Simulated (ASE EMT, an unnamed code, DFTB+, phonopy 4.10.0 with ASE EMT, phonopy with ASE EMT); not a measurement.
# Al2Pt (Fm-3m): cheap methods against DFT phonons, part 3 of 4

What does a cheap method lose on the vibrations of Al2Pt (Fm-3m)?

unnamed code; DFT PBEsol, scalar-relativistic, plane waves, PAW (first level; the others are named where they enter).

So far. Step 5 (Linear response in the unnamed code): The lowest mode on the 3×3×3 mesh, acoustic ones at Γ apart, lies at 59 cm⁻¹. Step 10 (Forces on displaced supercells, ASE EMT EMT (own cell)): The largest force components lie between 0.022 and 0.042 eV/Å.

The database entry behind the starting cell differs from later determinations by our own check (0.1 to 0.3 % short, probably kX units), so it need not match the best structure at ambient conditions.

## Step 11: From forces to phonons, ASE EMT EMT (own cell)

Level of this step: effective-medium theory potential (phonopy 4.10.0 with ASE EMT).

Forces over shifts give the constants, symmetry fills in the rest, and the drift of the forces is removed so that the acoustic modes vanish at Γ. Only wavevectors that fit the supercell are exact.

Input file phonons.py:

```python
import numpy as np
import phonopy

ph = phonopy.load('phonopy_disp.yaml', produce_fc=False, is_nac=False)
f = np.load('forces.npy')
ph.forces = f - f.mean(axis=1, keepdims=True)
ph.produce_force_constants()
ph.symmetrize_force_constants()
ph.run_mesh([3, 3, 3], is_gamma_center=True)
m = ph.get_mesh_dict()
for q, w, x in zip(m['qpoints'], m['weights'], m['frequencies']):
    print('q', np.round(q, 4), 'weight', w, 'THz', np.round(x, 3))
ph.run_mesh([15, 15, 15], is_gamma_center=True)
ph.run_thermal_properties(temperatures=[100, 300], cutoff_frequency=0.05)
for t, F, S, C in zip(*ph.thermal_properties.thermal_properties):
    print(f'T {t:.0f} K  F {F:.3f} kJ/mol  S {S:.3f} J/K/mol  Cv {C:.3f} J/K/mol')
```

On the command line:

```bash
$ python phonons.py
```

The program printed:

```text
<dir> DeprecationWarning: get_mesh_dict() is deprecated. Use the mesh property to access the Mesh result object; its qpoints, weights, frequencies, eigenvectors, and group_velocities attributes replace the dict keys.
  m = ph.get_mesh_dict()
q [0. 0. 0.] weight 1 THz [-0.     0.     0.     5.384  5.384  5.384  5.835  5.835  5.835]
q [0.3333 0.     0.    ] weight 8 THz [0.976 0.976 2.075 5.106 5.281 5.281 5.809 5.809 6.006]
q [0.3333 0.3333 0.    ] weight 6 THz [0.959 0.959 2.667 4.843 4.843 5.156 5.941 6.078 6.078]
q [-0.3333  0.3333  0.    ] weight 12 THz [1.131 1.284 1.838 4.77  4.894 5.502 5.675 6.109 6.275]
T 100 K  F 5.059 kJ/mol  S 51.754 J/K/mol  Cv 52.545 J/K/mol
T 300 K  F -13.323 kJ/mol  S 122.589 J/K/mol  Cv 71.552 J/K/mol
```

Numbers from this step:

```yaml
mean_frequency: 138.4 cm⁻¹
debye_temperature_second_moment: 286 K
logarithmic_mean_frequency: 112.6 cm⁻¹
lowest_frequency_on_the_path: -3.730 cm⁻¹
highest_optical_zone_centre_mode_no_lo_to_term: 194.6 cm⁻¹
lowest_optical_zone_centre_mode: 179.6 cm⁻¹
lowest_mode_on_the_q_mesh_acoustic_ones_at_the_zone_centre_apart: 31.99 cm⁻¹
zero_point_energy_per_atom: 25.73 meV
heat_capacity_at_300_k: 23.85 J/(mol atoms K)
vibrational_entropy_at_300_k: 40.89 J/(mol atoms K)
```

No LO-TO term; unit eigenvectors of the mass-weighted matrix. The modes at Γ (shares of kinetic energy by element, %):

```csv
mode,frequency (cm⁻¹),symmetry,Al %,Pt %
1,0.0,T1u,22,78
2,0.0,T1u,22,78
3,0.0,T1u,22,78
4,179.6,T2g,100,0
5,179.6,T2g,100,0
6,179.6,T2g,100,0
7,194.6,T1u,78,22
8,194.6,T1u,78,22
9,194.6,T1u,78,22
```

Displacements in mode 6 (179.6 cm⁻¹), the largest set to 1:
```
Al1 -0.02  0.50  1.00
Al2  0.02 -0.50 -1.00
Pt3  0.00  0.00  0.00
```

Displacements in mode 9 (194.6 cm⁻¹), the largest set to 1:
```
Al1  0.00  0.79  1.00
Al2  0.00  0.79  1.00
Pt3  0.00 -0.22 -0.28
```

Frequencies (cm⁻¹) at each irreducible wavevector; negative means imaginary. Frequencies by wavevector:

```csv
q (fractions),star,mode 1,mode 2,mode 3,mode 4,mode 5,mode 6,mode 7,mode 8,mode 9
0 0 0,1,0,0,0,179.6,179.6,179.6,194.6,194.6,194.6
0.3333 0 0,8,32.55,32.55,69.2,170.3,176.2,176.2,193.8,193.8,200.3
0.3333 0.3333 0,6,31.99,31.99,88.96,161.5,161.5,172,198.2,202.7,202.7
-0.3333 0.3333 0,12,37.72,42.85,61.32,159.1,163.3,183.5,189.3,203.8,209.3
```

Phonopy, no LO-TO term. The phonon branches at the labelled points (cm⁻¹):

```csv
point,branch 1,branch 2,branch 3,branch 4,branch 5,branch 6,branch 7,branch 8,branch 9
Γ,0,0,0,180,180,180,195,195,195
halfway,24,24,78,170,170,175,195,198,198
X,41,41,94,151,151,169,202,208,208
halfway,37,42,86,152,159,168,200,207,209
U,32,43,71,156,165,174,195,205,210
jump to K,32,43,71,156,165,174,195,205,210
halfway,31,35,71,171,172,172,196,198,200
Γ,0,0,0,180,180,180,195,195,195
halfway,27,27,66,171,177,177,194,194,198
L,37,37,56,175,175,182,193,193,197
halfway,33,51,54,164,165,184,191,199,208
W,-4,59,59,160,160,187,187,199,215
halfway,29,45,80,154,165,166,200,202,212
X,41,41,94,151,151,169,202,208,208
```

The phonon branches as a text plot (rows in cm⁻¹):

```
    210 |          ***********                        ***********
    201 |      *******************          *********************
    192 |********        *** ***************************** **
    183 |****             ****     *******       ***********
    174 |   ********     *    ******      ***********       *
    165 |       **  ************                     ************
    156 |         *** ******                              *******
    147 |            *                                          *
    137 |
    128 |
    119 |
    110 |
    101 |
     92 |        *******                                       **
     83 |      **       *                                     *
     74 |     *          *      *            **              *
     65 |                 **  ** *          *  **          **
     55 |    *              **    *        *     ***********
     46 |   *           *******    *      *         ***     ****
     37 |         ******* ** ****        *     ********        **
     28 |  *    **       *      *** *   *   ***        *     **
     19 | *  ***                  ** **  ***            *   *
     10 |  **                      **** *                *
      1 |**                          ***                  **
         Γ           X  U|K            Γ         L        W     X
```

The phonon density of states has structure finer than the step of the table below, so its rows give means over 10 cm⁻¹, whole bins alone (the curve runs from -10 to 231 cm⁻¹). Peaks (cm⁻¹: height): Al 168.8: 0.153, 197.6: 0.187; Pt 33.9: 0.0799, 68.8: 0.0365, 196.1: 0.0359.

Phonopy on the run's constants, 15x15x15 mesh, Gaussian sigma 2.0 cm-1. Table of phonon density of states by wavenumber; means over each step; values in 1/cm⁻¹/cell:

```csv
wavenumber (cm⁻¹),Al,Pt
0,7.4e-5,2.7e-4
10,0.00116,0.00434
20,0.00439,0.0170
30,0.0136,0.0573
40,0.0136,0.0621
50,0.00564,0.0274
60,0.00537,0.0284
70,0.00429,0.0307
80,0.00166,0.0164
90,3.1e-4,0.00595
100,3.0e-6,1.6e-4
110,0,0
120,0,0
130,0,0
140,2.8e-6,0
150,0.00855,7.2e-5
160,0.0747,0.00123
170,0.140,0.00361
180,0.0621,0.00550
190,0.0598,0.0120
200,0.150,0.0248
210,0.0533,0.00281
220,0.00187,2.1e-5
```

Harmonic thermodynamic functions per atom, summed over the density of states scaled to three modes an atom; melting is ignored. Thermodynamic functions:

```csv
T (K),F_vib (meV/atom),S (J/mol-atom/K),C_V (J/mol-atom/K)
0,25.73,0,0
50,24.02,7.926,9.533
100,17.46,17.27,17.52
200,-8.33,31.44,22.6
300,-46.1,40.89,23.85
400,-92.23,47.82,24.32
500,-144.7,53.28,24.54
600,-202.3,57.76,24.66
700,-264.2,61.57,24.73
800,-329.8,64.88,24.78
900,-398.6,67.8,24.82
1000,-470.2,70.41,24.84
```

The highest mode goes from 326 cm⁻¹ in the first level to 215 cm⁻¹, in a cell 23.7 % larger, which alone would push it that way.

## Step 12: The two compared: unnamed-code PBEsol and ASE EMT  (own cell)

Modes are matched by rank at each shared wavevector, so modes of unlike symmetry can be paired where their order differs.

Numbers from this step:

* root-mean-square difference: 76.13 cm⁻¹
* largest difference: 109.5 cm⁻¹
* root-mean-square difference on the path: 75.2 cm⁻¹
* largest difference on the path: 111.3 cm⁻¹

The 12 of 33 modes that differ most. Frequencies side by side:

```csv
q (reciprocal lattice),mode,unnamed-code PBEsol (cm⁻¹),ASE EMT  (own cell) (cm⁻¹)
0 0 0,7,294.3,194.6
0 0 0,8,294.3,194.6
0 0 0,9,294.3,194.6
0 0 0.3333,7,282.9,193.8
0 0 0.3333,8,282.9,193.8
0 0.3333 0.3333,7,294.2,198.2
0 0.3333 0.3333,8,306.9,202.7
0 0.3333 0.3333,9,306.9,202.7
0 0.3333 -0.3333,5,247.9,163.3
0 0.3333 -0.3333,7,287.9,189.3
0 0.3333 -0.3333,8,295.8,203.8
0 0.3333 -0.3333,9,318.8,209.3
```

Lines: unnamed-code PBEsol. Phonon branches along the path, in cm⁻¹:

```csv
point,branch 1,branch 2,branch 3,branch 4,branch 5,branch 6,branch 7,branch 8,branch 9
Γ,0,0,0,238,238,238,294,294,294
halfway,69,69,107,235,235,253,272,303,303
X,99,99,131,208,232,232,310,310,318
halfway,97,101,127,208,235,235,306,306,320
U,90,107,117,212,242,243,297,300,321
K,90,107,117,212,242,243,297,300,321
halfway,57,73,108,233,256,262,273,277,305
Γ,0,0,0,238,238,238,294,294,294
halfway,50,50,102,246,246,248,288,288,288
L,66,66,123,268,268,268,269,269,280
halfway,79,92,119,228,242,270,272,297,310
W,93,112,112,208,231,272,272,305,326
halfway,96,103,124,208,231,244,299,307,322
X,99,99,131,208,232,232,310,310,318
```

The same for ASE EMT  (own cell):

```csv
point,branch 1,branch 2,branch 3,branch 4,branch 5,branch 6,branch 7,branch 8,branch 9
Γ,0,0,0,180,180,180,195,195,195
X,41,41,94,151,151,169,202,208,208
U,32,43,71,156,165,174,195,205,210
K,32,43,71,156,165,174,195,205,210
Γ,0,0,0,180,180,180,195,195,195
L,37,37,56,175,175,182,193,193,197
W,-4,59,59,160,160,187,187,199,215
X,41,41,94,151,151,169,202,208,208
```

The first set of phonon branches as a text plot (rows in cm⁻¹):

```
    319 |           **********                         **********
    305 |    *************    *****                  ************
    291 |****    *        ****    ************     ****     **
    278 |   ** **           ******            **************
    264 |     *              ****              ********    **
    250 |   ** *          ****  ***        *****   ***       *
    236 |*****************     ************          ************
    223 |         *         ***                       **
    209 |          *********                            *********
    195 |
    182 |
    168 |
    154 |
    140 |
    127 |        ********                      *******       ****
    113 |      **        ********            **       *******
     99 |     *    *******  **   *          *          *  *******
     85 |    *   **      **** **  *        *         *****
     72 |      **            ** *  *      *      *****
     58 |   * *                ****      *   ****
     44 |  * *                   ****   *  **
     31 |  **                      ****  **
     17 | *                         *** *
      3 |*                             *
         Γ           X   K             Γ         L        W     X
```

Differences on the mesh leave out the acoustic modes at Γ and count each listed wavevector once.

The largest difference on the solved modes is 109.5 cm⁻¹, 34 % of the first level's highest frequency, between 319 and 209 cm⁻¹ as paired by rank.

## Step 13: Forces on displaced supercells, ASE EMT EMT

Input file forces.py:

```python
import os
import numpy as np
from ase.io import read, write
from ase.units import Rydberg
from ase.calculators.emt import EMT
from glob import glob

def calculator(label):
    return EMT()

forces = []
for name in sorted(glob('POSCAR-*')):
    atoms = read(name, format='vasp')
    atoms.calc = calculator(name.replace('POSCAR', 'disp'))
    forces.append(atoms.get_forces())
    print(name, 'energy', round(atoms.get_potential_energy(), 6), 'eV  largest force', round(float(abs(forces[-1]).max()), 5), 'eV/A', flush=True)
np.save('forces.npy', np.array(forces))
```

Input file POSCAR:

```
Al Pt
 1.0000000000000000
    -2.9481494207637011    0.0000000000000000    2.9481494207637011
    -0.0000000000000000    2.9481494207637011    2.9481494207637011
    -2.9481494207637011    2.9481494207637011    0.0000000000000000
 Al  Pt 
   2   1
Direct
  0.7499999999999999  0.7499999999999999  0.7499999999999999
  0.2500000000000000  0.2500000000000000  0.2500000000000000
 -0.0000000000000000  0.0000000000000000  0.0000000000000000
```

Input file displace.py:

```python
import phonopy
from phonopy.interface.calculator import read_crystal_structure, write_supercells_with_displacements
cell, info = read_crystal_structure('POSCAR', interface_mode='vasp')
ph = phonopy.Phonopy(cell, supercell_matrix=[3, 3, 3], primitive_matrix='P')
ph.generate_displacements(distance=0.01)
write_supercells_with_displacements('vasp', ph.supercell, ph.supercells_with_displacements)
ph.save('phonopy_disp.yaml')
print(len(ph.supercells_with_displacements), 'displaced supercells of', len(ph.supercell), 'atoms')
```

On the command line:

```bash
$ python displace.py
$ python forces.py
```

The program printed:

```text
POSCAR-001 energy 48.049645 eV  largest force 0.04835 eV/A
POSCAR-002 energy 48.049849 eV  largest force 0.07734 eV/A
```

The job ended after 0.65 s (1 thread of Intel Xeon Platinum 8488C (Sapphire Rapids), shared host).

The largest force components lie between 0.048 and 0.077 eV/Å.

## Step 14: Force constants by phonopy, ASE EMT EMT

phonons.py is that of step 11.

On the command line:

```bash
$ python phonons.py
```

The program printed:

```text
<dir> DeprecationWarning: get_mesh_dict() is deprecated. Use the mesh property to access the Mesh result object; its qpoints, weights, frequencies, eigenvectors, and group_velocities attributes replace the dict keys.
  m = ph.get_mesh_dict()
q [0. 0. 0.] weight 1 THz [-0.    -0.    -0.     8.061  8.061  8.061  8.558  8.558  8.558]
q [0.3333 0.     0.    ] weight 8 THz [-1.164 -1.164  2.083  7.556  7.901  7.901  8.714  8.764  8.764]
q [0.3333 0.3333 0.    ] weight 6 THz [-1.655 -1.655  3.173  7.189  7.189  7.295  8.794  9.34   9.34 ]
q [-0.3333  0.3333  0.    ] weight 12 THz [-1.619  0.679  1.729  6.942  7.442  7.976  8.692  9.171  9.195]
T 100 K  F 9.715 kJ/mol  S 15.766 J/K/mol  Cv 24.440 J/K/mol
T 300 K  F 1.780 kJ/mol  S 60.586 J/K/mol  Cv 52.588 J/K/mol
```

Numbers from this step:

```yaml
share_of_modes_beyond_3i_cm_minus1_on_the_dense_interpolated_mesh: 0.2078
lowest_frequency_on_the_path: -63.50 cm⁻¹
highest_optical_zone_centre_mode_no_lo_to_term: 285.4 cm⁻¹
lowest_optical_zone_centre_mode: 268.9 cm⁻¹
lowest_mode_on_the_q_mesh_acoustic_ones_at_the_zone_centre_apart: -55.2 cm⁻¹
```

No LO-TO term; unit eigenvectors of the mass-weighted matrix. The modes at Γ (shares of kinetic energy by element, %):

```csv
mode,frequency (cm⁻¹),symmetry,Al %,Pt %
1,0.0,T1u,22,78
2,0.0,T1u,22,78
3,0.0,T1u,22,78
4,268.9,T1u,78,22
5,268.9,T1u,78,22
6,268.9,T1u,78,22
7,285.5,T2g,100,0
8,285.5,T2g,100,0
9,285.5,T2g,100,0
```

Frequencies (cm⁻¹) at each irreducible wavevector; negative means imaginary. Frequencies by wavevector:

```csv
q (fractions),star,mode 1,mode 2,mode 3,mode 4,mode 5,mode 6,mode 7,mode 8,mode 9
0 0 0,1,0,0,0,268.9,268.9,268.9,285.4,285.4,285.4
0.3333 0 0,8,-38.81,-38.81,69.5,252,263.6,263.6,290.7,292.3,292.3
0.3333 0.3333 0,6,-55.2,-55.2,105.8,239.8,239.8,243.3,293.4,311.5,311.5
-0.3333 0.3333 0,12,-54,22.65,57.68,231.6,248.2,266.1,289.9,305.9,306.7
```

Phonopy, no LO-TO term. Phonon branches along the path, in cm⁻¹:

```csv
point,branch 1,branch 2,branch 3,branch 4,branch 5,branch 6,branch 7,branch 8,branch 9
Γ,0,0,0,269,269,269,286,286,286
halfway,-46,-46,88,247,247,258,285,306,306
X,-63,-63,120,228,234,234,302,316,316
halfway,-62,-58,109,228,236,241,302,312,315
U,-58,-37,82,230,242,256,300,306,310
jump to K,-58,-37,82,230,242,256,300,306,310
halfway,-39,-34,70,244,258,271,285,290,304
Γ,0,0,0,269,269,269,286,286,286
halfway,-32,-32,63,250,265,265,290,290,294
L,-45,-45,69,262,262,271,273,294,294
halfway,-53,3,60,241,247,276,281,302,305
W,-64,52,52,231,231,282,282,305,313
halfway,-63,-48,100,229,233,251,303,307,315
X,-63,-63,120,228,234,234,302,316,316
```

The phonon branches as a text plot (rows in cm⁻¹):

```
    308 |     ********************                   ************
    293 |***** *****      ** *************************     **
    277 |******             *** ********        ************
    261 | ******          ** ********** *************       **
    245 |     ****     ******  ****        ****     ****      **
    229 |         *************                        **********
    213 |
    198 |
    182 |
    166 |
    150 |
    134 |
    118 |         ******                                       **
    103 |       **      *                                     *
     87 |      *         *                                   *
     71 |    **           **  ****           ********       *
     55 |   *                *    *       ***        *******
     39 |  *                *      **    *             **  *
     24 | *                  *       ** *
      8 |*                **           *              *
     -8 | *                         *** *                   *
    -24 |  **                 *  ****    ****        *
    -40 |    ***         *    *****          ********        *
    -56 |       **************                       ************
         Γ           X  U|K            Γ         L        W     X
```

(Part 3 of 4 ends here.)

[Host names and launcher messages were left out of these logs when they were recorded.]

[Logs are printed without paths, hosts, clocks, repeated set-up lines and the standing remarks that a program may print on its own settings, such as how far it seeks lower states.]

[Hosts, paths, dates, database ids (printed as entryN), source tags and the programs' standing remarks are cut or masked in the printed files.]
